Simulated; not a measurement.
# Ba_Sn (0) in a 64-atom cell of BaSnF6 (R-3)

One charge state (0) of a antisite in BaSnF6 (R-3), run in a cell of 64 host atoms with 1 Sn taken out and 1 Ba put in.

Calculated with an electronic-structure code; plane-wave PAW DFT, PBEsol and LDA; relaxation and single points of a defect supercell.

This is a report of a sequence of runs, with most program output left out.

## Step 1: Set-up

The cell holds 64 atoms: 9 Ba, 7 Sn and 48 F. Its edges and angles: a = 9.874 Å, b = 9.874 Å, c = 9.874 Å, α = 97.5°, β = 97.5°, γ = 97.5°. It derives from BaSnF6 (space group R-3). Nearest the centre at fractional (0.750, 0.750, 0.750): Ba58 at 0.00 Å, F61 at 1.98 Å, F63 at 1.98 Å, F62 at 1.98 Å, F59 at 1.98 Å, F60 at 1.98 Å, F64 at 1.98 Å, F52 at 3.65 Å.

As a file:

```xyz
64
Lattice="7.4210 4.2845 4.9054 -7.4210 4.2845 4.9054 0.0000 -8.5691 4.9054" Properties=species:S:1:pos:R:3 pbc="T T T"
Ba    0.0000    0.0000    0.0000
Sn    0.0000    0.0000    3.6791
F     0.3280   -1.5173    2.4463
F     1.1500    1.0427    2.4463
F     1.4780   -0.4746    4.9118
F    -1.1500   -1.0427    4.9118
F    -0.3280    1.5173    4.9118
F    -1.4780    0.4746    2.4463
Ba    0.0000   -4.2845    2.4527
Sn    0.0000   -4.2845    6.1318
F     0.3280   -5.8018    4.8990
F     1.1500   -3.2418    4.8990
F     1.4780   -4.7591    7.3646
F    -1.1500   -5.3272    7.3646
F    -0.3280   -2.7673    7.3646
F    -1.4780   -3.8100    4.8990
Ba   -3.7105    2.1423    2.4527
Sn   -3.7105    2.1423    6.1318
F    -3.3825    0.6250    4.8990
F    -2.5605    3.1850    4.8990
F    -2.2325    1.6677    7.3646
F    -4.8605    1.0996    7.3646
F    -4.0385    3.6596    7.3646
F    -5.1885    2.6168    4.8990
Ba   -3.7105   -2.1423    4.9054
Sn   -3.7105   -2.1423    8.5845
F    -3.3825   -3.6596    7.3518
F    -2.5605   -1.0996    7.3518
F    -2.2325   -2.6168    9.8173
F    -4.8605   -3.1850    9.8173
F    -4.0385   -0.6250    9.8173
F    -5.1885   -1.6677    7.3518
Ba    3.7105    2.1423    2.4527
Sn    3.7105    2.1423    6.1318
F     4.0385    0.6250    4.8990
F     4.8605    3.1850    4.8990
F     5.1885    1.6677    7.3646
F     2.5605    1.0996    7.3646
F     3.3825    3.6596    7.3646
F     2.2325    2.6168    4.8990
Ba    3.7105   -2.1423    4.9054
Sn    3.7105   -2.1423    8.5845
F     4.0385   -3.6596    7.3518
F     4.8605   -1.0996    7.3518
F     5.1885   -2.6168    9.8173
F     2.5605   -3.1850    9.8173
F     3.3825   -0.6250    9.8173
F     2.2325   -1.6677    7.3518
Ba    0.0000    4.2845    4.9054
Sn    0.0000    4.2845    8.5845
F     0.3280    2.7673    7.3518
F     1.1500    5.3272    7.3518
F     1.4780    3.8100    9.8173
F    -1.1500    3.2418    9.8173
F    -0.3280    5.8018    9.8173
F    -1.4780    4.7591    7.3518
Ba    0.0000    0.0000    7.3582
Ba    0.0000    0.0000   11.0372
F     0.3280   -1.5173    9.8045
F     1.1500    1.0427    9.8045
F     1.4780   -0.4746   12.2700
F    -1.1500   -1.0427   12.2700
F    -0.3280    1.5173   12.2700
F    -1.4780    0.4746    9.8045
```

Known beforehand: the electronic dielectric constant, (2.44, 2.44, 2.55), and the static one, (10.54, 10.54, 10.08), from a response run on this crystal (DFPT, PBEsol) at that run's own cell.

The cell's shortest repeat is 9.9 Å.

The total moment is held at 2 μB.

## Step 2: Geometry, PBEsol

Each atom starts 0.05 Å or so off its site in a random direction: a symmetric start keeps its symmetry, and would miss off-centre moves and Jahn–Teller distortions. Forces are taken at one point at (¼, ¼, ¼). The moment is locked at 2 μB to get this spin state; other moments, where tried, are runs of their own.

q0_M2.relax/input.yaml reads:

```yaml
crystal:
  lattice:
    - [3.71051528, 2.14226698, 2.45272063]
    - [-3.71051528, 2.14226698, 2.45272063]
    - [0.0, -4.28453401, 2.45272058]
  atoms:
    - { symbol: Ba, position: [0.0, 0.0, 0.0] }
    - { symbol: Sn, position: [0.5, 0.5, 0.5] }
    - { symbol: F, position: [0.25862019, 0.17021854, 0.56854978] }
    - { symbol: F, position: [0.56854978, 0.25862019, 0.17021854] }
    - { symbol: F, position: [0.82978146, 0.43145022, 0.74137981] }
    - { symbol: F, position: [0.43145022, 0.74137981, 0.82978146] }
    - { symbol: F, position: [0.74137981, 0.82978146, 0.43145022] }
    - { symbol: F, position: [0.17021854, 0.56854978, 0.25862019] }
  supercell: [2, 2, 2]
  defects: [{ substitution: { at: 57, symbol: Ba } }]
basis:
  ecutwfc: 420
  xc_grid: 2
hamiltonian:
  xc: pbesol
kpoints:
  mp_grid: { grid: [1, 1, 1], shift: [0.25, 0.25, 0.25] }
magnetization:
  spin_polarized: true
  initial_magnetization: 2
  spin_locking: { lock_magnetization: hard }
scf:
  occupations: { method: fixed }
  max_iter: 100
output:
  forces: true
  charged_corrections:
    epsilon: [2.44, 2.44, 2.55]
    static_epsilon: [10.54, 10.54, 10.08]
relax:
  f_tol: 0.02
  max_steps: 80
  random_displacement: { amplitude: 0.05, seed: 6412 }
checkpoint:
  write: "../q0_M2.relax.run"
  compress: false
  write_wavefunctions: true
  write_every: 100000
```

On the command line:

```bash
$ dft run input.yaml --threads 4 --pin off --max-ram 7536MiB --backend cpu --events-out ev --progress --plain --runs-dir out
```

It took 5.1 min on 4 threads of Arm Neoverse V2, shared host; peak memory 3 GiB.

The run stopped without converging, so none of its numbers is a property of the system.

The program's message: “Error: did not converge after 100 iterations: dr2 = 3.76e-1 (threshold 6.18e-6), under the density mixer `msr1`, which `scf.mixing.algorithm: auto` chose by the deck's other keys (type `scf.mixing.alg …”

## Step 3: Relaxing the atoms

Run again with a Fermi–Dirac width of 0.01 eV in place of fixed occupations.

q0_M2.relax_smeared/input.yaml, as its differences from q0_M2.relax/input.yaml of step 2:

```diff
@@ -28,3 +28,3 @@
 scf:
-  occupations: { method: fixed }
+  occupations: { method: fermi_dirac, width: 0.01 }
   max_iter: 100
@@ -40,3 +40,3 @@
 checkpoint:
-  write: "../q0_M2.relax.run"
+  write: "../q0_M2.relax_smeared.run"
   compress: false
```

It took 4.8 min on 4 threads; peak memory 3.4 GiB.

Relaxation path:

```csv
step,energy less that of the first step (eV),largest force component (eV/Å)
1,0.0000,5.0634
2,-4.4671,1.7786
3,-5.6414,0.6820
4,-5.8313,0.2067
5,-5.9599,0.0818
6,-5.9674,0.0252
7,-5.9684,0.0033
```

The atoms that moved most (Å, from the sites as typed, ahead of the random displacement, the mean shift of all atoms taken out):

```csv
atom,dx,dy,dz,length
F64,-0.166,-0.005,-0.406,0.439
F63,-0.086,0.141,0.406,0.438
F62,-0.079,-0.145,0.405,0.438
F60,0.078,0.145,-0.405,0.437
F61,0.164,0.005,0.405,0.437
F59,0.085,-0.140,-0.404,0.436
F21,0.064,0.065,-0.082,0.123
F24,-0.064,-0.065,0.081,0.122
```

The largest force component ends at 0.0033 eV/Å, within the tolerance of 0.02 eV/Å. The energy fell by 5.97 eV, counted from the randomly displaced start.

Neighbours of Ba58 at the end:

```csv
atom,distance (Å)
F63,2.367
F62,2.367
F64,2.367
F59,2.367
F60,2.367
F61,2.368
F43,3.555
F54,3.556
F29,3.558
F32,3.559
F52,3.560
F47,3.561
```

## Step 4: Levels and charges at this geometry

The relaxed structure is kept and the sampling changed to a 2×2×2 shifted mesh. This run also reports how far each state near the gap is spread, and the spin density at the nuclei.

The sampling is now a 2×2×2 shifted mesh.

q0_M2.point/input.yaml reads:

```yaml
crystal:
  checkpoint: "../q0_M2.relax_smeared.run"
  host: checkpoint
basis:
  ecutwfc: 420
  xc_grid: 2
hamiltonian:
  xc: pbesol
kpoints:
  mp_grid: { grid: [2, 2, 2], shift: [0.5, 0.5, 0.5] }
magnetization:
  spin_polarized: true
  initial_magnetization: 2
  spin_locking: { lock_magnetization: hard }
scf:
  occupations: { method: fermi_dirac, width: 0.01 }
  max_iter: 100
output:
  forces: true
  eigenvalues: true
  charged_corrections:
    epsilon: [2.44, 2.44, 2.55]
    static_epsilon: [10.54, 10.54, 10.08]
    defect_position: [0.75, 0.75, 0.75]
  eigenstates: { localisation: true }
  populations: true
  efg: {}
  band_densities: [{ bands: [v1, v1] }, { bands: [c1, c1] }]
  write_density: true
  write_potential: true
  volumetric_format: npy
checkpoint:
  read: "../q0_M2.relax_smeared.run"
  write: "../q0_M2.point.run"
  compress: false
  write_wavefunctions: false
  write_every: 100000
```

Run time: 3.9 min. Hardware: 4 threads; peak memory 5.9 GiB.

Under PBEsol at a 2×2×2 shifted mesh the largest force component on this structure is 0.02 eV/Å.

States next to the filling edge at the first k-point, on the run's own zero (eigenstates.tsv). The participation number counts the atoms that a state is spread over, of 64; bands count from 0.

```csv
spin,band,energy (eV),occupation,participation,largest share on,share
down,254,3.409,1.00,14.6,F63,0.13
down,255,3.409,1.00,14.7,F64,0.14
down,256,3.465,1.00,14.1,F63,0.13
down,257,3.466,1.00,14.5,F64,0.15
down,258,3.488,1.00,12.2,F61,0.12
down,259,3.505,1.00,11.8,F61,0.12
down,260,3.824,0.13,7.8,F61,0.22
down,261,3.825,0.13,7.8,F60,0.18
down,262,4.160,0.00,9.0,F64,0.13
down,263,9.204,0.00,44.5,Sn26,0.04
down,264,9.544,0.00,20.0,Sn26,0.13
up,257,3.302,1.00,23.8,F64,0.08
up,258,3.312,1.00,17.3,F61,0.10
up,259,3.341,1.00,20.6,F59,0.08
up,260,3.394,1.00,18.2,F61,0.10
up,261,3.394,1.00,18.2,F59,0.12
up,262,3.514,1.00,12.8,Ba58,0.11
up,263,9.197,0.00,44.5,Sn26,0.04
up,264,9.537,0.00,20.2,Sn26,0.13
up,265,9.538,0.00,20.3,Sn42,0.15
up,266,9.607,0.00,12.4,Sn2,0.22
up,267,9.754,0.00,19.8,Sn34,0.16
```

Löwdin populations of the atoms near the centre, and their excess over far atoms of the same element, which can also hold differences between inequivalent host sites (the log counts sites from 0):

```csv
atom,distance from the centre (Å),electrons,excess
Ba58,0.00,7.998,-
F60,2.36,7.579,0.014
F59,2.36,7.579,0.014
F61,2.37,7.579,0.014
F64,2.37,7.579,0.014
F63,2.37,7.579,0.014
F62,2.37,7.579,0.014
F54,3.56,7.571,0.006
```

The largest moments in the atoms' spheres: F63 0.26, F62 0.26, F60 0.26, F59 0.26, F64 0.26, F61 0.26 μB.

Isotropic hyperfine couplings from the contact spin densities (Fermi contact term with core polarisation, no dipolar part), the largest:

```csv
atom,isotope,distance from the centre (Å),contact spin density (e/Å³),A (MHz)
Ba58,137Ba,0.00,-0.587,-21.7
F63,19F,2.37,0.0618,19.3
F59,19F,2.36,0.0617,19.2
F62,19F,2.37,0.0617,19.2
F60,19F,2.36,0.0616,19.2
F64,19F,2.37,0.0616,19.2
F61,19F,2.37,0.0615,19.2
Sn34,119Sn,6.51,-0.0936,11.6
Sn10,119Sn,6.51,-0.0935,11.6
Sn18,119Sn,6.51,-0.0927,11.5
```

Spin density in the ac plane at fractional y = 0.750, through the centre, with atoms of Sn and F and Ba within 0.45 Å of it.

Values in e/Å³, 13 rows by 16 columns, each cell a mean:
```
0.08 0.00 0.00 0.00 0.00 0.00 0.00 0.00 0.00 0.00 0.00 0.00 0.00 0.00 0.01 0.15
0.05 0.00 0.00 0.00 0.00 0.00 0.00 0.00 0.00 0.00 0.00 0.00 0.01 0.00 0.14 0.24
0.00 0.00 0.00 0.00 0.00 0.00 0.00 0.00 0.00 0.00 0.01 0.02 0.04 0.02 0.01 0.01
0.00 0.00 0.00 0.00 0.00 0.00 0.00 0.00 0.00 0.00 0.02 0.04 0.02 0.02 0.00 0.00
0.00 0.00 0.00 0.00 0.00 0.00 0.00 0.01 0.07 0.19 0.01 0.02 0.01 0.00 0.00 0.00
0.00 0.00 0.00 0.00 0.00 0.00 0.00 0.04 0.26 0.08 0.00 0.00 0.00 0.00 0.00 0.00
0.00 0.00 0.00 0.00 0.00 0.00 0.00 0.00 0.01 0.00 0.00 0.00 0.00 0.00 0.00 0.00
0.00 0.00 0.00 0.00 0.00 0.00 0.01 0.01 0.00 0.00 0.00 0.00 0.00 0.00 0.00 0.00
0.00 0.00 0.00 0.00 0.00 0.00 0.00 0.00 0.00 0.00 0.00 0.00 0.00 0.00 0.00 0.00
0.00 0.00 0.00 0.00 0.00 0.00 0.00 0.00 0.00 0.00 0.00 0.00 0.00 0.00 0.00 0.00
0.00 0.00 0.00 0.00 0.00 0.00 0.00 0.00 0.00 0.00 0.00 0.00 0.00 0.00 0.00 0.00
0.00 0.02 0.00 0.00 0.00 0.00 0.00 0.00 0.00 0.00 0.00 0.00 0.00 0.00 0.00 0.00
0.00 0.00 0.00 0.00 0.00 0.00 0.00 0.00 0.00 0.00 0.00 0.00 0.00 0.00 0.00 0.00
```
Columns run along a (9.9 Å), rows up along c (9.9 Å). Atoms in or near the plane, at fractional coordinates: Sn at (0.25, 0.25), F at (0.42, 0.36), F at (0.08, 0.14), Sn at (0.25, 0.75), F at (0.42, 0.86), F at (0.08, 0.64), Sn at (0.75, 0.25), F at (0.92, 0.37), F at (0.58, 0.13), Ba at (0.75, 0.75), F at (0.95, 0.90), F at (0.55, 0.60).

Valence density in the ac plane at fractional y = 0.750, through the centre, with atoms of Sn and F and Ba within 0.45 Å of it. It is the smooth field of the valence electrons, not physical close to the nuclei.

Ten steps, logarithmic in the rise over the least value, from '0' (0 e/Å³) to '9' (13 e/Å³), each cell a mean:
```
3100000000012100000000001245
6300011101245420000000002588
6200011112578631000112213689
3100123433578620001344433466
1000247764444310013454543222
0011369985221000014543453100
1233368974100001124544542000
3565445642100134433455431000
4787422221001368742233210001
4675211111001489841111000001
2332100000001367531000000000
0000000000000123210000000000
0000000000011110000000000121
2000011101244310000111013554
2000111112477520001111125786
2000123433577520001234335775
1000247764444210002477644442
0001369985221000013699852210
1233368974100002333689741000
2565445642100025654455421000
3676422221000147874222210001
3565211111000136753111110001
1232100010000023321001100000
1100000000000000000000000011
```
Columns run along a (9.9 Å), rows up along c (9.9 Å). Atoms in or near the plane, at fractional coordinates: Sn at (0.25, 0.25), F at (0.42, 0.36), F at (0.08, 0.14), Sn at (0.25, 0.75), F at (0.42, 0.86), F at (0.08, 0.64), Sn at (0.75, 0.25), F at (0.92, 0.37), F at (0.58, 0.13), Ba at (0.75, 0.75), F at (0.95, 0.90), F at (0.55, 0.60).

[end of part 1 of 2]

[Logs are printed without paths, hosts, clocks, repeated set-up lines and the standing remarks that a program may print on its own settings, such as how far it seeks lower states.]

[Hosts, paths, dates, database ids (printed as entryN), source tags and the programs' standing remarks are cut or masked in the printed files.]

[A defect's name tells the site on which it was built; relaxed atoms can leave that site.]

[For some hosts the program warned that the k-mesh of the response run may be too coarse for force constants and the static dielectric constant; such warnings are not shown here.]
